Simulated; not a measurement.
# MgSc2S4 (Fd-3m): S_i (4-fold void), q = 0, part 2 of 2

Wanted: the geometry of S_i (4-fold void) at charge 0 in MgSc2S4 (Fd-3m), and the states that it brings. We take a cell of 56 host atoms with 1 S put in.

Plane-wave PAW DFT, PBEsol; relaxation and single points of a defect supercell.

So far. Step 2 (Geometry, PBEsol): Among the atoms that came to bonding distance: S49–S57 2.11 Å (from 2.36).

**3. Single point**

Level of this step: plane-wave PAW DFT, PBEsol; single point of a neutral defect supercell on the structure relaxed with PBEsol.

Defect states can disperse in a cell of this size, so the energy is taken again at a 2×2×2 shifted mesh, on the relaxed structure. This run also reports how far each state near the gap is spread.

The sampling is now a 2×2×2 shifted mesh.

Contents of q0.point/input.yaml:

```yaml
crystal:
  checkpoint: "../q0.relax.run"
  host: checkpoint
basis:
  ecutwfc: 420
  xc_grid: 2
hamiltonian:
  xc: pbesol
kpoints:
  mp_grid: { grid: [2, 2, 2], shift: [0.5, 0.5, 0.5] }
scf:
  occupations: { method: fermi_dirac, width: 0.01 }
  max_iter: 60
output:
  forces: true
  eigenvalues: true
  charged_corrections:
    epsilon: 6.61
    static_epsilon: 15.67
    defect_position: [0.161988, 0.125, 0.088012]
  eigenstates: { localisation: true }
  populations: true
  band_densities: [{ bands: [v1, v1] }, { bands: [c1, c1] }]
  write_density: true
  write_potential: true
  volumetric_format: npy
checkpoint:
  read: "../q0.relax.run"
  write: "../q0.point.run"
  compress: false
  write_wavefunctions: false
  write_every: 100000
```

Launch:

```bash
> dft run input.yaml --threads 4 --pin off --max-ram 14131MiB --backend cpu --events-out ev --progress --plain --runs-dir out
```

Numbers of over 12 decimals in the logs are rounded to 6 here.

Output:

```text
[...]
crystal.checkpoint: the structure is that of <dir>, a `relax` run, at its step 14: its result, under pbesol at a charge of 0 e; 57 atoms read, 0 with a starting moment; crystal.structure_sha256 for this input is
[...]
Crystal: 57 atoms, lattice volume = 1184.527 Å³
Basis set: ecut = 420 eV, 23031 PW (Γ), exchange–correlation on 144×144×144 points (8 copies of the dense FFT grid, shifted against one another)
Bands: 284, of which v1, the nominal top of the filled ones, is band 227 counted from 1 (226 counted from 0)
Symmetry: 1 space group operations
[...]
k-points: 4 of 8 (time reversal used)
[...]
iter 1 solved again at ethr=1.25e-6 eV; its pass at ethr=3.10e-3 eV (dr2=5.69e-3 eV) is discarded
[...]
SCF iter   7: F=-78381.003572 eV  HF=-78381.003572 eV  |F-HF|=1.93e-8  |Δ(HF+E_count)|=   3.80e-8  Δρ=1.46e-6  dr2=4.57e-8  ethr=2.20e-11  ⟨swp⟩=12.0  Hψ=7088  notcnv=0
SCF 1 converged in 7 iterations: F = -78381.003572 eV  dr2 = 4.57e-8
[...]
SCF converged after 7 iterations
Free energy (F): -78381.003572 eV
[...]
Internal energy: -78381.003572 eV  (E = F + TS)
E sigma→0 (E₀):  -78381.003572 eV
Fermi energy:    7.100594 eV
[...]
--- Forces (eV/Å), atoms counted from 1 ---
  atom   1  Mg     0.00681983    -0.01089457    -0.01582183
  atom   2  Mg    -0.00280578    -0.00091882    -0.00410748
  [... 2 atoms left out ...]
  atom   5  Mg     0.01057011     0.00218446    -0.00063076
  [... 15 atoms left out ...]
  atom  21  Sc     0.04039091     0.00296901     0.01458980
  [... 3 atoms left out ...]
  atom  25  S     -0.03023861     0.01769670     0.06549053
  [... 9 atoms left out ...]
  atom  35  S     -0.05454314    -0.00612983     0.03728623
  [... 1 atom left out ...]
  atom  37  S      0.00606751    -0.00318300     0.01090242
  [... 8 atoms left out ...]
  atom  46  S     -0.01197112    -0.01290678    -0.00317306
  [... 2 atoms left out ...]
  atom  49  S     -0.04309769    -0.07268227    -0.12669780
  [... 3 atoms left out ...]
  atom  53  S      0.00090834     0.01483379     0.00525232
  [... 3 atoms left out ...]
  atom  57  S      0.06789281     0.05848001     0.02017228
  max |Σ_I F_I| component: 3.15e-5 eV/Å
--- Band table (eV) ---
[...]
[... further k-points left out ...]
--- Löwdin populations: 57 sites ---
  site symbol       q [e]
     0     Mg      8.5392
     1     Mg      8.5586
  [... 2 atoms left out ...]
     4     Mg      8.5584
  [... 15 atoms left out ...]
    20     Sc     10.2132
  [... 3 atoms left out ...]
    24      S      6.6557
  [... 9 atoms left out ...]
    34      S      6.6823
  [... 1 atom left out ...]
    36      S      6.6854
  [... 8 atoms left out ...]
    45      S      6.6838
  [... 2 atoms left out ...]
    48      S      6.2969
  [... 3 atoms left out ...]
    52      S      6.6757
  [... 3 atoms left out ...]
    56      S      6.3016
  spilling = 0.005184 (of n_electrons = 454.000000)
--- Band densities, each state counted as filled ---
  window                                       electrons  max residual (eV)  cut levels
  bands: [v1, v1]                               2.000000             2.9e-9           0
  bands: [c1, c1]                               2.000000             1.7e-4           0
```

Run time: 88 s. Hardware: 4 threads of Arm Neoverse V2, shared host; peak memory 5.6 GiB; 5.8 min of CPU time.

In the SCF lines HF is the Harris–Foulkes energy and dr2 the Hartree energy of the density residual, in eV; the loop may stop once dr2 is under the threshold and the program's other checks hold. Hψ counts applications of the Hamiltonian.

Under PBEsol at a 2×2×2 shifted mesh the largest force component on this structure is 0.13 eV/Å, so it isn't at rest in these settings.

States next to the filling edge at the first k-point, on the run's own zero (eigenstates.tsv). The participation number counts the atoms that a state is spread over, of 57; bands count from 0.

```
spin  band  energy (eV)  occupation  participation  largest share on  share
both   221        5.648        2.00           33.4               S44   0.07
both   222        5.716        2.00           28.6               S27   0.07
both   223        5.736        2.00           26.0               S49   0.10
both   224        5.939        2.00           35.1               S43   0.05
both   225        5.972        2.00           37.1               S43   0.04
both   226        6.154        2.00           10.1               S57   0.20
both   227        7.959        0.00           37.6               Sc9   0.06
both   228        8.066        0.00           28.7              Sc19   0.07
both   229        8.142        0.00           24.6              Sc18   0.09
both   230        8.228        0.00           30.1              Sc21   0.08
both   231        8.256        0.00           30.7              Sc14   0.07
```

Under PBEsol at the first k-point of a 2×2×2 shifted mesh, the highest filled state is spread over 10 of 57 atoms, and the lowest empty one, 1.81 eV above it, is spread over 38 of 57 atoms.

Valence electrons by atom (Löwdin), nearest atoms first, with the excess over far atoms of the same element, which can also hold differences between inequivalent host sites (the log counts sites from 0):

```csv
atom,distance from the centre (Å),electrons,excess
S57,1.25,6.302,-0.398
Mg5,2.37,8.558,0.000
Mg1,2.44,8.539,-0.019
S25,2.48,6.656,-0.044
S46,2.81,6.684,-0.016
S53,2.89,6.676,-0.024
S49,3.04,6.297,-0.403
S37,3.07,6.685,-0.014
```

Smooth density of the highest filled band in the ac plane at fractional y = 0.125, through the centre, with atoms of Sc and S within 0.45 Å of it.

Ten even steps from '_' (0.000 Å⁻³) to '@' (0.072 Å⁻³), each cell a mean:
```
________..::****::__________________________________________
________..++%%**--..________________________________________
..________..--::..________________________________________..
..::--::__________________________________________________..
--%%@@++..__________________________________________________
--####==..__________________________________________________
__::::::____________________________________________________
____________________________________________________________
____________________________________________________________
________..________________________________________..________
________..________________________________________....______
____________________________________________________________
____________________________________________________________
____________________________________________________________
____________________________________________________________
____________________________________________________________
____________________________________________________________
____________________________________________________________
____________________________________________________________
____________________________________________________________
____________________________________________________________
____________________________________________________________
________....________________________________________________
______..::......____________________________________________
```
Columns run along a (10.6 Å), rows up along c (10.6 Å). Atoms in or near the plane, at fractional coordinates: Sc at (0.13, 0.61), Sc at (0.63, 0.13), Sc at (0.40, 0.88), Sc at (0.87, 0.37), S at (0.39, 0.12), S at (0.88, 0.61), S at (0.36, 0.64), S at (0.87, 0.14), S at (0.12, 0.37), S at (0.63, 0.89), S at (0.04, 0.83), S at (0.63, 0.37), S at (0.18, 0.97).

Smooth density of the lowest empty band in the ac plane at fractional y = 0.125, through the centre, with atoms of Sc and S within 0.45 Å of it.

Ten steps, logarithmic in the rise over the least value, from '0' (0.00 × 1e-2 Å⁻³) to '9' (4.48 × 1e-2 Å⁻³), each cell a mean:
```
101221122454244321222200001221
012334322367786312222100011221
223322322269985123224422112233
324311233578864333235543222234
223322333454465432124443322233
222223332212344320012333321112
333134321123332100012233321112
456566421233210000011222332123
357897313322432111111112332222
137997443324553321110001221111
357866543113444332100001222122
344314432002333332200012331123
221133321001233333210124441343
112333200001122334422234667763
123222100001111123312222589951
332254322111000012222112699753
321355432211000012321123554554
200234333221001233211222212443
000123333322112345324321113321
000122222333222346788521233210
111122221232121126998322322332
222222211122111237987543214553
221234321222112345535542103443
211133322332123332123321002332
```
Columns run along a (10.6 Å), rows up along c (10.6 Å). Atoms in or near the plane, at fractional coordinates: Sc at (0.13, 0.61), Sc at (0.63, 0.13), Sc at (0.40, 0.88), Sc at (0.87, 0.37), S at (0.39, 0.12), S at (0.88, 0.61), S at (0.36, 0.64), S at (0.87, 0.14), S at (0.12, 0.37), S at (0.63, 0.89), S at (0.04, 0.83), S at (0.63, 0.37), S at (0.18, 0.97).

Valence density in the ac plane at fractional y = 0.125, through the centre, with atoms of Sc and S within 0.45 Å of it. It is the smooth field of the valence electrons, not physical close to the nuclei.

Ten steps, logarithmic in the rise over the least value, from '0' (0.0 e/Å³) to '9' (7.0 e/Å³), each cell a mean:
```
234554554334432234554321001111
444555654468874345555431000123
555555443489996456545531000135
545543222379985345555431000245
556532111246642224444321001235
555431111233321111222111111234
344332123455532100000011233333
235665334555543100000012455543
347998535654553100000013555554
358998534555543100000013554554
236886322344432100000012456553
223443211122211111211112344432
234443210000001123443221244422
345665320000001235555433578752
455455421000001245545544799973
455555421000001245555543699863
245554321000000134555432367632
122332211112211123443222234321
111111111234432223454223455432
100000012455554336887434565553
100000113455465448999634554553
111122222455565337998534555553
112345433345554223564222345432
123565553333432222333211122221
```
Columns run along a (10.6 Å), rows up along c (10.6 Å). Atoms in or near the plane, at fractional coordinates: Sc at (0.13, 0.61), Sc at (0.63, 0.13), Sc at (0.40, 0.88), Sc at (0.87, 0.37), S at (0.39, 0.12), S at (0.88, 0.61), S at (0.36, 0.64), S at (0.87, 0.14), S at (0.12, 0.37), S at (0.63, 0.89), S at (0.04, 0.83), S at (0.63, 0.37), S at (0.18, 0.97).

From the caveats of place-levels on the PBEsol run of this state at a 2×2×2 shifted mesh, each cut to its opening words:

- charge 0: its displacements don't fall off away from the defect: farther atoms stand 0.03 Å off the host's places

**4. Summary of results**

```json
{
  "charge": "0",
  "total moment": "none, the run has no spin polarisation",
  "energy gained in the first finished relaxation of this state as set up": "3.98 eV, from the start as set up",
  "largest displacement from the places given at the start": "1.26 Å",
  "neighbours of S57": "S 2.11, Sc 2.53, Mg 2.55, Sc 2.62, S 2.82, S 3.25, Mg 3.28 Å",
  "highest filled state at the first k-point": "spread over 10 of 57 atoms",
  "lowest empty state at the first k-point": "1.81 eV above it, spread over 38 of 57 atoms"
}
```

**Reading.** At charge 0 the cell relaxes by 3.98 eV from its start (a figure that depends in part on that start) in its first finished relaxation; after the last one (PBEsol) atoms stand up to 1.26 Å from the places given at the start; at the first k-point the highest filled state is spread over 10 of 57 atoms and the lowest empty one lies 1.81 eV above it. place-levels (PBEsol) holds charge 0 at 0 μB, and puts (+1/0) at 0.04 eV and (0/−1) at 1.47 eV (with band filling) above the valence top, with a gap of 1.46 eV. The energy fell by 3.977 eV from the randomly displaced start; against the sites as typed, S57 ends farthest off, by 1.26 Å, once the mean shift is taken out. S57 ends 1.25 Å from where it was put, so the defect's name tells the start alone. What this leaves open: PBEsol makes the gap too small and tends to spread out bound carriers; force components of up to 0.13 eV/Å remain in a run at the final settings.

[Logs are printed without paths, hosts, clocks, repeated set-up lines and the standing remarks that a program may print on its own settings, such as how far it seeks lower states.]

[Hosts, paths, dates, database ids (printed as entryN), source tags and the programs' standing remarks are cut or masked in the printed files.]

[A defect's name tells the site on which it was built; relaxed atoms can leave that site.]

[For some hosts the program warned that the k-mesh of the response run may be too coarse for force constants and the static dielectric constant; such warnings are not shown here.]
